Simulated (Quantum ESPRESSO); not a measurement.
# AlN (P6_3mc): modes at Γ and the response to a field

Which modes does AlN (P6_3mc) have at the zone centre?

Method: DFT LDA, scalar-relativistic, plane waves, PseudoDojo norm-conserving pseudopotentials, in Quantum ESPRESSO 7.5.

**What experiment says.**

“Electronic structure and chemical bonding anisotropy investigation of wurtzite AlN” (2011, arxiv:1112.6088) quotes from earlier work for AlN, wurtzite (literature value): lattice constant a (a lattice parameter, reported experimental value) 3.111 Å [Literature experimental value cited in the paper's theory part].

“Structural, Surface and Optical Studies of m- and c-Face AlN Crystals Grown by Physical Vapor Transport Method” (2023, pmc:10004678) reports for AlN, wurtzite, by micro-Raman, 532 nm excitation (m-face PVT-grown bulk crystal, 300 K): Raman mode (E2(low)) about 247.6 cm⁻¹; Raman mode (A1(TO)) about 610.4 cm⁻¹ [m-face sample; 325 nm excitation gives 609.2 cm-1]; Raman mode (E2(high)) about 656.1 cm⁻¹ [stress-sensitive mode; residual stress in the crystal is evaluated from it]; Raman mode (E1(TO)) about 669.1 cm⁻¹.

The database entry behind the starting cell differs from later determinations by our own check (inner coordinate u about 0.002 short), so it need not match the best structure at ambient conditions.

### 1. Set-up

The structure is hexagonal, space group P6_3mc (No. 186). Conventional cell: a = 3.113 Å, b = 3.113 Å, c = 4.981 Å, α = 90.00°, β = 90.00°, γ = 120.00°. Al has 4 N at 1.89 Å nearest. Nearest to N lie 4 Al at 1.89 Å. Farther neighbours and most contacts between anions are not listed.

### 2. A first look

Before anything dear is run, a loose run with smearing shows whether this is a metal and how far the cell is from rest.

Input file probe.in:

```
 &control
    calculation='scf',
    prefix='x',
    outdir='./tmp',
    pseudo_dir='./pseudo',
    tprnfor=.true.,
    tstress=.true.,
    verbosity='high',
 /
 &system
    ibrav=0,
    nat=4,
    ntyp=2,
    ecutwfc=92.0,
    occupations='smearing',
    smearing='gaussian',
    degauss=0.01,
 /
 &electrons
    conv_thr=1.0d-07,
    mixing_beta=0.7,
    electron_maxstep=100,
 /
ATOMIC_SPECIES
 Al     26.9815  Al.upf
 N      14.0070  N.upf
CELL_PARAMETERS angstrom
     3.113000000    0.000000000    0.000000000
    -1.556500000    2.695937080    0.000000000
     0.000000000    0.000000000    4.981000000
ATOMIC_POSITIONS crystal
 Al     0.333333330   0.666666670   0.000000000
 Al     0.666666670   0.333333330   0.500000000
 N      0.333333330   0.666666670   0.380000000
 N      0.666666670   0.333333330   0.880000000
K_POINTS automatic
 6 6 4 0 0 0
```

Launch:

```console
$ OMP_NUM_THREADS=1 mpirun -n 4 pw.x -nk 4 -in probe.in > probe.out
```

The program printed:

```text
[banners, grids, parts of the stress and lines that vanish by symmetry left out]
Program PWSCF v.7.5
     Message from routine setup:
     using ibrav=0 with symmetry is DISCOURAGED, use correct ibrav instead
[...]
kinetic-energy cutoff     =      92.0000  Ry
     charge density cutoff     =     368.0000  Ry
     scf convergence threshold =      1.0E-07
[...]
Exchange-correlation= SLA  PW   NOGX NOGC
                           (   1   4   0   0   0   0   0)
[...]
12 Sym. Ops. (no inversion) found ( 6 have fractional translation)
[...]
(     0          1          0      )
                  (     0          0          1      )
[...]
(  0.0000000  1.0000000  0.0000000 )
                  (  0.0000000  0.0000000  1.0000000 )
[...]
(     0         -1          0      )       (  0.0000000 )
[...]
(     0          0          1      )
[...]
( -0.8660254 -0.5000000  0.0000000 )
                  (  0.0000000  0.0000000  1.0000000 )
[...]
number of k points=    21  Gaussian smearing, width (Ry)=  0.0100
[...]
End of self-consistent calculation
[...]
the Fermi energy is     8.3860 ev
!    total energy              =     -51.37326848 Ry
[...]
convergence has been achieved in   9 iterations
[...]
atom    1 type  1   force =     0.00000000   -0.00000000   -0.00448315
     atom    2 type  1   force =     0.00000000    0.00000000   -0.00448315
     atom    3 type  2   force =     0.00000000   -0.00000000    0.00448315
     atom    4 type  2   force =    -0.00000000   -0.00000000    0.00448315
[...]
Total force =     0.008966     Total SCF correction =     0.000002
[...]
total   stress  (Ry/bohr**3)                   (kbar)     P=      -58.81
[...]
XML data file, charge density, pseudopotentials, collected wavefunctions

   JOB DONE.
```

It took 4.6 s on 4 MPI ranks of Arm Neoverse V2, shared host.

This step gave:

```yaml
volume_per_atom: 10.45 Å³
pressure: -5.881 GPa
gap_on_the_k_mesh: 4.256 eV
```

A gap of 4.3 eV opens on this mesh, so the crystal is taken as an insulator; the start stands at -5.9 GPa.

### 3. Relaxing the cell and atoms

The relaxation runs at a cutoff a fifth above that of the response, since stress converges more slowly with the basis than frequencies do. Forces and stress are brought to rest with tight thresholds.

Input file relax.in:

```
 &control
    calculation='vc-relax',
    prefix='x',
    outdir='./tmp',
    pseudo_dir='./pseudo',
    tprnfor=.true.,
    tstress=.true.,
    forc_conv_thr=2.0d-05,
    etot_conv_thr=1.0d-07,
    nstep=40,
 /
 &system
    ibrav=0,
    nat=4,
    ntyp=2,
    ecutwfc=110,
    occupations='fixed',
    nbnd=10,
 /
 &electrons
    conv_thr=1.0d-11,
    mixing_beta=0.7,
    electron_maxstep=100,
 /
 &ions
 /
 &cell
    press_conv_thr=0.2,
 /
ATOMIC_SPECIES
 Al     26.9815  Al.upf
 N      14.0070  N.upf
CELL_PARAMETERS angstrom
     3.113000000    0.000000000    0.000000000
    -1.556500000    2.695937080    0.000000000
     0.000000000    0.000000000    4.981000000
ATOMIC_POSITIONS crystal
 Al     0.333333330   0.666666670   0.000000000
 Al     0.666666670   0.333333330   0.500000000
 N      0.333333330   0.666666670   0.380000000
 N      0.666666670   0.333333330   0.880000000
K_POINTS automatic
 9 9 4 0 0 0
```

Launch:

```console
$ OMP_NUM_THREADS=1 mpirun -n 4 pw.x -nk 4 -in relax.in > relax.out
```

The program printed:

```text
[banners, grids, parts of the stress and lines that vanish by symmetry left out]
[banner, memory and clock lines left out]
Program PWSCF v.7.5

[...]
kinetic-energy cutoff     =     110.0000  Ry
     charge density cutoff     =     440.0000  Ry
     scf convergence threshold =      1.0E-11
[...]
energy convergence thresh.=      1.0E-07
     force convergence thresh. =      2.0E-05
     press convergence thresh. =      2.0E-01
     Exchange-correlation= SLA  PW   NOGX NOGC
                           (   1   4   0   0   0   0   0)
[...]
12 Sym. Ops. (no inversion) found ( 6 have fractional translation)
[...]
number of k points=    36
[...]
End of self-consistent calculation
[...]
highest occupied, lowest unoccupied level (ev):     6.7929   11.0487
!    total energy              =     -51.37347749 Ry
[...]
convergence has been achieved in  16 iterations
[...]
atom    1 type  1   force =     0.00000000   -0.00000000   -0.00443928
     atom    2 type  1   force =    -0.00000000   -0.00000000   -0.00443928
     atom    3 type  2   force =    -0.00000000    0.00000000    0.00443928
     atom    4 type  2   force =    -0.00000000   -0.00000000    0.00443928
     Total force =     0.008879     Total SCF correction =     0.000000
[...]
total   stress  (Ry/bohr**3)                   (kbar)     P=      -58.61
[...]
number of bfgs steps    =   0
[...]
CELL_PARAMETERS (angstrom)
[...]
ATOMIC_POSITIONS (crystal)
Al               0.3333333300        0.6666666700       -0.0004716254
Al               0.6666666700        0.3333333300        0.4995283746
N                0.3333333300        0.6666666700        0.3804716254
N                0.6666666700        0.3333333300        0.8804716254
[...]
New effective cutoffs (rho, wfc):  449.39  112.44
[...]
End of self-consistent calculation
[...]
highest occupied, lowest unoccupied level (ev):     7.1164   11.6350
!    total energy              =     -51.37522660 Ry
[...]
convergence has been achieved in  10 iterations
[...]
atom    1 type  1   force =    -0.00000000   -0.00000000   -0.00129049
     atom    2 type  1   force =     0.00000000    0.00000000   -0.00129049
     atom    3 type  2   force =    -0.00000000   -0.00000000    0.00129049
     atom    4 type  2   force =     0.00000000    0.00000000    0.00129049
     Total force =     0.002581     Total SCF correction =     0.000000
[...]
total   stress  (Ry/bohr**3)                   (kbar)     P=        1.29
[...]
number of bfgs steps    =   1
[...]
CELL_PARAMETERS (angstrom)
[...]
ATOMIC_POSITIONS (crystal)
[...]
New effective cutoffs (rho, wfc):  449.02  112.35
[...]
End of self-consistent calculation
[...]
highest occupied, lowest unoccupied level (ev):     7.1172   11.6250
!    total energy              =     -51.37523579 Ry
[...]
convergence has been achieved in   6 iterations
[...]
atom    1 type  1   force =     0.00000000    0.00000000   -0.00091110
     atom    2 type  1   force =    -0.00000000   -0.00000000   -0.00091110
     atom    3 type  2   force =     0.00000000   -0.00000000    0.00091110
     atom    4 type  2   force =    -0.00000000    0.00000000    0.00091110
     Total force =     0.001822     Total SCF correction =     0.000000
[...]
total   stress  (Ry/bohr**3)                   (kbar)     P=        0.01
[...]
number of bfgs steps    =   2
[...]
CELL_PARAMETERS (angstrom)
[...]
ATOMIC_POSITIONS (crystal)
[...]
New effective cutoffs (rho, wfc):  448.82  112.28
[...]
End of self-consistent calculation
[...]
highest occupied, lowest unoccupied level (ev):     7.1255   11.6249
!    total energy              =     -51.37524319 Ry
[...]
convergence has been achieved in   6 iterations
[...]
atom    1 type  1   force =     0.00000000   -0.00000000   -0.00045331
     atom    2 type  1   force =    -0.00000000    0.00000000   -0.00045331
[...]
Total force =     0.000907     Total SCF correction =     0.000001
[...]
total   stress  (Ry/bohr**3)                   (kbar)     P=       -0.27
[...]
number of bfgs steps    =   3
[...]
CELL_PARAMETERS (angstrom)
[...]
ATOMIC_POSITIONS (crystal)
[...]
New effective cutoffs (rho, wfc):  448.68  112.21
[...]
End of self-consistent calculation
[...]
highest occupied, lowest unoccupied level (ev):     7.1370   11.6293
!    total energy              =     -51.37524600 Ry
[...]
convergence has been achieved in   6 iterations
[...]
Total force =     0.000003     Total SCF correction =     0.000001
[...]
total   stress  (Ry/bohr**3)                   (kbar)     P=       -0.11
[...]
number of bfgs steps    =   4
[...]
small trust_radius: resetting bfgs history
[...]
CELL_PARAMETERS (angstrom)
[...]
ATOMIC_POSITIONS (crystal)
[...]
New effective cutoffs (rho, wfc):  448.70  112.21
[...]
End of self-consistent calculation
[...]
highest occupied, lowest unoccupied level (ev):     7.1376   11.6304
!    total energy              =     -51.37524601 Ry
[...]
convergence has been achieved in   7 iterations
[...]
atom    1 type  1   force =    -0.00000000    0.00000000   -0.00000577
     atom    2 type  1   force =    -0.00000000   -0.00000000   -0.00000577
     atom    3 type  2   force =     0.00000000    0.00000000    0.00000577
     atom    4 type  2   force =    -0.00000000    0.00000000    0.00000577
     Total force =     0.000012     Total SCF correction =     0.000000
[...]
total   stress  (Ry/bohr**3)                   (kbar)     P=        0.01
[...]
bfgs converged in   6 scf cycles and   5 bfgs steps
[...]
End of BFGS Geometry Optimization
     Final enthalpy           =     -51.3752460098 Ry
     File ./tmp/x.bfgs deleted, as requested
[...]
CELL_PARAMETERS (angstrom)
[...]
ATOMIC_POSITIONS (crystal)
[...]
N                0.3333333300        0.6666666700        0.3809756902
N                0.6666666700        0.3333333300        0.8809756902
[...]
Final scf calculation at the relaxed structure.
[...]
kinetic-energy cutoff     =     110.0000  Ry
     charge density cutoff     =     440.0000  Ry
     scf convergence threshold =      1.0E-13
[...]
press convergence thresh. =      2.0E-01
     Exchange-correlation= SLA  PW   NOGX NOGC
                           (   1   4   0   0   0   0   0)
[...]
12 Sym. Ops. (no inversion) found ( 6 have fractional translation)
[...]
number of k points=    36
[...]
c_bands:  1 eigenvalues not converged
[...]
End of self-consistent calculation
[...]
highest occupied, lowest unoccupied level (ev):     7.1376   11.6304
!    total energy              =     -51.37523298 Ry
[...]
convergence has been achieved in  24 iterations
[...]
atom    1 type  1   force =    -0.00000000   -0.00000000   -0.00000589
     atom    2 type  1   force =     0.00000000    0.00000000   -0.00000589
     atom    3 type  2   force =     0.00000000    0.00000000    0.00000589
     atom    4 type  2   force =    -0.00000000   -0.00000000    0.00000589
     Total force =     0.000012     Total SCF correction =     0.000000
[...]
total   stress  (Ry/bohr**3)                   (kbar)     P=        0.00
[...]
XML data file, charge density, pseudopotentials, collected wavefunctions
```

The job ended after 49 s (4 MPI ranks).

Relaxation path:

| step | energy less that of the first step (eV) | largest force (eV/Å) | pressure (GPa) | volume (Å³) |
| --- | --- | --- | --- | --- |
| 1 | 0.0000 | 0.1141 | -5.86 | 41.80 |
| 2 | -0.0238 | 0.0332 | 0.13 | 40.57 |
| 3 | -0.0239 | 0.0234 | 0.00 | 40.59 |
| 4 | -0.0240 | 0.0117 | -0.03 | 40.59 |
| 5 | -0.0241 | 0.0000 | -0.01 | 40.58 |
| 6 | -0.0241 | 0.0001 | 0.00 | 40.58 |
| 7 | -0.0239 | 0.0002 | 0.00 | 40.58 |

| conventional cell, symmetrised | before | after | change |
| --- | --- | --- | --- |
| a (Å) | 3.113 | 3.082 | -1.0 % |
| b (Å) | 3.113 | 3.082 | -1.0 % |
| c (Å) | 4.981 | 4.933 | -1.0 % |
| volume (Å³/atom) | 10.45 | 10.15 | -2.9 % |

The relaxed structure:

```xyz
4
Lattice="3.0820 0.0000 0.0000 -1.5410 2.6691 0.0000 0.0000 0.0000 4.9333" Properties=species:S:1:pos:R:3 pbc="T T T"
Al    0.0000    1.7794   -0.0048
Al    1.5410    0.8897    2.4618
N     0.0000    1.7794    1.8795
N     1.5410    0.8897    4.3461
```

The last row of the table of steps is pw.x's closing run on a basis chosen anew for the final cell, so its energy can jump.

Numbers from this step:

* volume per atom: 10.15 Å³
* pressure: 0 GPa
* gap on the k-mesh: 4.493 eV

The volume changes by -2.9 % from the cell with which this run began.

### 4. Self-consistent run for the response

The response is built on this ground state, so it is converged far tighter than an energy would need. With a gap, occupations are fixed, which also allows the response to an electric field.

Input file scf.in:

```
 &control
    calculation='scf',
    prefix='x',
    outdir='./tmp',
    pseudo_dir='./pseudo',
    tprnfor=.true.,
    tstress=.true.,
 /
 &system
    ibrav=0,
    nat=4,
    ntyp=2,
    ecutwfc=92.0,
    occupations='fixed',
    nbnd=10,
 /
 &electrons
    conv_thr=1.0d-12,
    mixing_beta=0.7,
    electron_maxstep=100,
 /
ATOMIC_SPECIES
 Al     26.9815  Al.upf
 N      14.0070  N.upf
CELL_PARAMETERS angstrom
     3.082029051    0.000000000    0.000000000
    -1.541014525    2.669115453    0.000000000
     0.000000000    0.000000000    4.933283222
ATOMIC_POSITIONS crystal
 Al     0.333333333   0.666666667  -0.000975690
 Al     0.666666667   0.333333333   0.499024310
 N      0.333333333   0.666666667   0.380975690
 N      0.666666667   0.333333333   0.880975690
K_POINTS automatic
 9 9 4 0 0 0
```

Launch:

```console
$ OMP_NUM_THREADS=1 mpirun -n 4 pw.x -nk 4 -in scf.in > scf.out
```

The program printed:

```text
[banners, grids, parts of the stress and lines that vanish by symmetry left out]
[banner, memory and clock lines left out]
Program PWSCF v.7.5

[...]
kinetic-energy cutoff     =      92.0000  Ry
     charge density cutoff     =     368.0000  Ry
     scf convergence threshold =      1.0E-12
[...]
Exchange-correlation= SLA  PW   NOGX NOGC
                           (   1   4   0   0   0   0   0)
[...]
12 Sym. Ops. (no inversion) found ( 6 have fractional translation)
[...]
number of k points=    36
[...]
End of self-consistent calculation
[...]
highest occupied, lowest unoccupied level (ev):     7.1376   11.6304
!    total energy              =     -51.37512516 Ry
[...]
convergence has been achieved in  17 iterations
[...]
atom    1 type  1   force =     0.00000000   -0.00000000   -0.00000750
     atom    2 type  1   force =     0.00000000    0.00000000   -0.00000750
     atom    3 type  2   force =     0.00000000    0.00000000    0.00000750
     atom    4 type  2   force =    -0.00000000   -0.00000000    0.00000750
     Total force =     0.000015     Total SCF correction =     0.000000
[...]
total   stress  (Ry/bohr**3)                   (kbar)     P=        0.17
[...]
XML data file, charge density, pseudopotentials, collected wavefunctions
```

The job ended after 9.5 s (4 MPI ranks; 38 s of CPU time).

This step gave:

- pressure: 0.01700 GPa

The cell stands at 0.017 GPa, close enough for phonons.

(Part 1 of 3 ends here.)

[Host names and launcher messages were left out of these logs when they were recorded.]

[Logs are printed without paths, hosts, clocks, repeated set-up lines and the standing remarks that a program may print on its own settings, such as how far it seeks lower states.]

[Hosts, paths, dates, database ids (printed as entryN), source tags and the programs' standing remarks are cut or masked in the printed files.]
